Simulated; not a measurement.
# La2O3 (P-3m1): the host for defect calculations

Aim: the runs on the perfect crystal La2O3 (P-3m1) that a defect calculation needs first.

Program: an electronic-structure code. Level of theory: plane-wave PAW DFT, PBE; single point of the host's primitive cell on a dense mesh; PAW set soft_1, in the first sound run; inputs show where later runs differ. Results are calculated unless marked as measured.

Report form: the programs' logs are mostly left out.

### 1. Set-up

Symmetry: P-3m1, No. 164, trigonal system. The conventional cell has a = 3.941 Å, b = 3.941 Å, c = 6.188 Å, α = 90.00°, β = 90.00°, γ = 120.00°. Nearest to La lie 7 O at 2.37 to 2.74 Å. Nearest to O lie 4 La at 2.37 to 2.46 Å. O has 6 La at 2.74 Å nearest. Farther neighbours and most contacts between anions are not listed.

### 2. Primitive cell on a dense mesh

A dense mesh gives the host's converged energy, against which the supercell's sampling is tested.

The input, dense/input.yaml:

```yaml
crystal:
  lattice:
    - [3.9405726823, -2.89e-08, 0.0]
    - [-1.9702863161, 3.4126360628, 0.0]
    - [0.0, 0.0, 6.1878595037]
  atoms:
    - { symbol: La, position: [0.6666666667, 0.3333333333, 0.7526292119] }
    - { symbol: La, position: [0.3333333333, 0.6666666667, 0.2473707881] }
    - { symbol: O, position: [0.6666666667, 0.3333333333, 0.3546877271] }
    - { symbol: O, position: [0.3333333333, 0.6666666667, 0.6453122729] }
    - { symbol: O, position: [0.0, 0.0, 0.0] }
basis:
  ecutwfc: 420
  xc_grid: 2
hamiltonian:
  xc: pbe
  pseudopotentials: { kind: paw, paw: { folder: soft_1 } }
kpoints:
  mp_grid: { grid: [8, 8, 5] }
scf:
  occupations: { method: fermi_dirac, width: 0.01 }
  max_iter: 80
```

Launch:

```console
dft run input.yaml --threads 4 --pin off --max-ram 7536MiB --backend cpu --events-out ev --progress --plain --runs-dir out
```

It took 1.9 s on 4 threads of Arm Neoverse V2, shared host; peak memory 0.4 GiB.

### 3. Self-consistent run

This step: plane-wave PAW DFT, PBE; single point of the defect-free supercell, a test of its k-points; PAW set soft_1.

System of this step: La2O3 (P-3m1). The cell holds 90 atoms: 36 La and 54 O. Its edges and angles: a = 11.822 Å, b = 11.822 Å, c = 12.376 Å, α = 90.0°, β = 90.0°, γ = 120.0°.

The input, pristine.sampling/input.yaml:

```yaml
crystal:
  lattice:
    - [11.8217180469, -8.68e-08, 0.0]
    - [-5.9108589483, 10.2379081884, 0.0]
    - [0.0, 0.0, 12.3757190073]
  atoms:
    - { symbol: La, position: [0.2222222222, 0.1111111111, 0.376314606] }
    - { symbol: La, position: [0.1111111111, 0.2222222222, 0.123685394] }
    - { symbol: O, position: [0.2222222222, 0.1111111111, 0.1773438636] }
    - { symbol: O, position: [0.1111111111, 0.2222222222, 0.3226561364] }
    - { symbol: O, position: [0.0, 0.0, 0.0] }
    - { symbol: La, position: [0.2222222222, 0.1111111111, 0.876314606] }
    - { symbol: La, position: [0.1111111111, 0.2222222222, 0.623685394] }
    - { symbol: O, position: [0.2222222222, 0.1111111111, 0.6773438636] }
    - { symbol: O, position: [0.1111111111, 0.2222222222, 0.8226561364] }
    - { symbol: O, position: [0.0, 0.0, 0.5] }
    - { symbol: La, position: [0.2222222222, 0.4444444444, 0.376314606] }
    - { symbol: La, position: [0.1111111111, 0.5555555556, 0.123685394] }
    - { symbol: O, position: [0.2222222222, 0.4444444444, 0.1773438636] }
    - { symbol: O, position: [0.1111111111, 0.5555555556, 0.3226561364] }
    - { symbol: O, position: [0.0, 0.3333333333, 0.0] }
    - { symbol: La, position: [0.2222222222, 0.4444444444, 0.876314606] }
    - { symbol: La, position: [0.1111111111, 0.5555555556, 0.623685394] }
    - { symbol: O, position: [0.2222222222, 0.4444444444, 0.6773438636] }
    - { symbol: O, position: [0.1111111111, 0.5555555556, 0.8226561364] }
    - { symbol: O, position: [0.0, 0.3333333333, 0.5] }
    - { symbol: La, position: [0.2222222222, 0.7777777778, 0.376314606] }
    - { symbol: La, position: [0.1111111111, 0.8888888889, 0.123685394] }
    - { symbol: O, position: [0.2222222222, 0.7777777778, 0.1773438636] }
    - { symbol: O, position: [0.1111111111, 0.8888888889, 0.3226561364] }
    - { symbol: O, position: [0.0, 0.6666666667, 0.0] }
    - { symbol: La, position: [0.2222222222, 0.7777777778, 0.876314606] }
    - { symbol: La, position: [0.1111111111, 0.8888888889, 0.623685394] }
    - { symbol: O, position: [0.2222222222, 0.7777777778, 0.6773438636] }
    - { symbol: O, position: [0.1111111111, 0.8888888889, 0.8226561364] }
    - { symbol: O, position: [0.0, 0.6666666667, 0.5] }
    - { symbol: La, position: [0.5555555556, 0.1111111111, 0.376314606] }
    - { symbol: La, position: [0.4444444444, 0.2222222222, 0.123685394] }
    - { symbol: O, position: [0.5555555556, 0.1111111111, 0.1773438636] }
    - { symbol: O, position: [0.4444444444, 0.2222222222, 0.3226561364] }
    - { symbol: O, position: [0.3333333333, 0.0, 0.0] }
    - { symbol: La, position: [0.5555555556, 0.1111111111, 0.876314606] }
    - { symbol: La, position: [0.4444444444, 0.2222222222, 0.623685394] }
    - { symbol: O, position: [0.5555555556, 0.1111111111, 0.6773438636] }
    - { symbol: O, position: [0.4444444444, 0.2222222222, 0.8226561364] }
    - { symbol: O, position: [0.3333333333, 0.0, 0.5] }
    - { symbol: La, position: [0.5555555556, 0.4444444444, 0.376314606] }
    - { symbol: La, position: [0.4444444444, 0.5555555556, 0.123685394] }
    - { symbol: O, position: [0.5555555556, 0.4444444444, 0.1773438636] }
    - { symbol: O, position: [0.4444444444, 0.5555555556, 0.3226561364] }
    - { symbol: O, position: [0.3333333333, 0.3333333333, 0.0] }
    - { symbol: La, position: [0.5555555556, 0.4444444444, 0.876314606] }
    - { symbol: La, position: [0.4444444444, 0.5555555556, 0.623685394] }
    - { symbol: O, position: [0.5555555556, 0.4444444444, 0.6773438636] }
    - { symbol: O, position: [0.4444444444, 0.5555555556, 0.8226561364] }
    - { symbol: O, position: [0.3333333333, 0.3333333333, 0.5] }
    - { symbol: La, position: [0.5555555556, 0.7777777778, 0.376314606] }
    - { symbol: La, position: [0.4444444444, 0.8888888889, 0.123685394] }
    - { symbol: O, position: [0.5555555556, 0.7777777778, 0.1773438636] }
    - { symbol: O, position: [0.4444444444, 0.8888888889, 0.3226561364] }
    - { symbol: O, position: [0.3333333333, 0.6666666667, 0.0] }
    - { symbol: La, position: [0.5555555556, 0.7777777778, 0.876314606] }
    - { symbol: La, position: [0.4444444444, 0.8888888889, 0.623685394] }
    - { symbol: O, position: [0.5555555556, 0.7777777778, 0.6773438636] }
    - { symbol: O, position: [0.4444444444, 0.8888888889, 0.8226561364] }
    - { symbol: O, position: [0.3333333333, 0.6666666667, 0.5] }
    - { symbol: La, position: [0.8888888889, 0.1111111111, 0.376314606] }
    - { symbol: La, position: [0.7777777778, 0.2222222222, 0.123685394] }
    - { symbol: O, position: [0.8888888889, 0.1111111111, 0.1773438636] }
    - { symbol: O, position: [0.7777777778, 0.2222222222, 0.3226561364] }
    - { symbol: O, position: [0.6666666667, 0.0, 0.0] }
    - { symbol: La, position: [0.8888888889, 0.1111111111, 0.876314606] }
    - { symbol: La, position: [0.7777777778, 0.2222222222, 0.623685394] }
    - { symbol: O, position: [0.8888888889, 0.1111111111, 0.6773438636] }
    - { symbol: O, position: [0.7777777778, 0.2222222222, 0.8226561364] }
    - { symbol: O, position: [0.6666666667, 0.0, 0.5] }
    - { symbol: La, position: [0.8888888889, 0.4444444444, 0.376314606] }
    - { symbol: La, position: [0.7777777778, 0.5555555556, 0.123685394] }
    - { symbol: O, position: [0.8888888889, 0.4444444444, 0.1773438636] }
    - { symbol: O, position: [0.7777777778, 0.5555555556, 0.3226561364] }
    - { symbol: O, position: [0.6666666667, 0.3333333333, 0.0] }
    - { symbol: La, position: [0.8888888889, 0.4444444444, 0.876314606] }
    - { symbol: La, position: [0.7777777778, 0.5555555556, 0.623685394] }
    - { symbol: O, position: [0.8888888889, 0.4444444444, 0.6773438636] }
    - { symbol: O, position: [0.7777777778, 0.5555555556, 0.8226561364] }
    - { symbol: O, position: [0.6666666667, 0.3333333333, 0.5] }
    - { symbol: La, position: [0.8888888889, 0.7777777778, 0.376314606] }
    - { symbol: La, position: [0.7777777778, 0.8888888889, 0.123685394] }
    - { symbol: O, position: [0.8888888889, 0.7777777778, 0.1773438636] }
    - { symbol: O, position: [0.7777777778, 0.8888888889, 0.3226561364] }
    - { symbol: O, position: [0.6666666667, 0.6666666667, 0.0] }
    - { symbol: La, position: [0.8888888889, 0.7777777778, 0.876314606] }
    - { symbol: La, position: [0.7777777778, 0.8888888889, 0.623685394] }
    - { symbol: O, position: [0.8888888889, 0.7777777778, 0.6773438636] }
    - { symbol: O, position: [0.7777777778, 0.8888888889, 0.8226561364] }
    - { symbol: O, position: [0.6666666667, 0.6666666667, 0.5] }
basis:
  ecutwfc: 420
  xc_grid: 2
hamiltonian:
  xc: pbe
  pseudopotentials: { kind: paw, paw: { folder: soft_1 } }
kpoints:
  mp_grid: { grid: [1, 1, 1] }
scf:
  occupations: { method: fermi_dirac, width: 0.01 }
  max_iter: 80
```

Elapsed: 18 s, on 4 threads; peak memory 2.3 GiB.

This step gave:

* energy over dense mesh: -3.61e-4 eV/atom

### 4. Defect free supercell relaxed from its symmetric sites

This cell, the one that will hold the defects, is built from the relaxed host. Its coarser k-points can move the atoms a little, so it is relaxed from the symmetric sites, as the reference for the test of stability.

This step: plane-wave PAW DFT, PBE; relaxation of the defect-free supercell from its symmetric sites; PAW set soft_1.

pristine.symmetric/input.yaml, as its differences from pristine.sampling/input.yaml of step 3:

```diff
@@ -107 +107,12 @@
   max_iter: 80
+output:
+  forces: true
+relax:
+  f_tol: 0.01
+  max_steps: 60
+  escape_saddle: false
+checkpoint:
+  write: "../pristine.symmetric.run"
+  compress: false
+  write_wavefunctions: false
+  write_every: 100000
```

Elapsed: 46 s, on 4 threads; peak memory 2.3 GiB; 2.9 min of CPU time.

Hardly anything moved in the relaxation; the energy changed by under 0.2 meV an atom.

### 5. Defect free supercell relaxed from displaced atoms

This step: plane-wave PAW DFT, PBE; relaxation of the defect-free supercell from random displacements, a test of the host's stability; PAW set soft_1.

pristine.rattled/input.yaml, as its differences from pristine.symmetric/input.yaml of step 4:

```diff
@@ -111,6 +111,6 @@
   f_tol: 0.01
-  max_steps: 60
-  escape_saddle: false
+  max_steps: 120
+  random_displacement: { amplitude: 0.08, seed: 3666 }
 checkpoint:
-  write: "../pristine.symmetric.run"
+  write: "../pristine.rattled.run"
   compress: false
```

The job ended after 76 s (4 threads; peak memory 2.4 GiB; 4.9 min of CPU time).

Step by step:

```csv
step,energy less that of the first step (eV),largest force component (eV/Å)
1,0.0000,1.6116
2,0.6228,2.5681
3,-2.4970,0.0251
4,-2.4997,0.0018
```

Relaxation step 2 was tried and not accepted.

The relaxation ends 28 meV an atom lower than the displaced start, with a largest force component of 0.0018 eV/Å.

### 6. What came out

| Property | Result |
| --- | --- |
| supercell relaxed in its symmetry less the displaced and relaxed one | 0.000 eV |
| energy an atom at the zone centre alone less that on the dense mesh | 0.000 eV |

Step 5: The energy fell by 2.500 eV from the randomly displaced start; the atoms end within 0.005 Å of the sites as typed, once the mean shift is taken out. The displaced cell ends within 0.01 eV of the symmetric one relaxed in its symmetry, so no lower structure shows in this supercell. All at zero temperature.

[Logs are printed without paths, hosts, clocks, repeated set-up lines and the standing remarks that a program may print on its own settings, such as how far it seeks lower states.]

[Hosts, paths, dates, database ids (printed as entryN), source tags and the programs' standing remarks are cut or masked in the printed files.]

[Runs of the host that timed out are not shown.]

[For some hosts the program warned that the k-mesh of the response run may be too coarse for force constants and the static dielectric constant; such warnings are not always shown.]
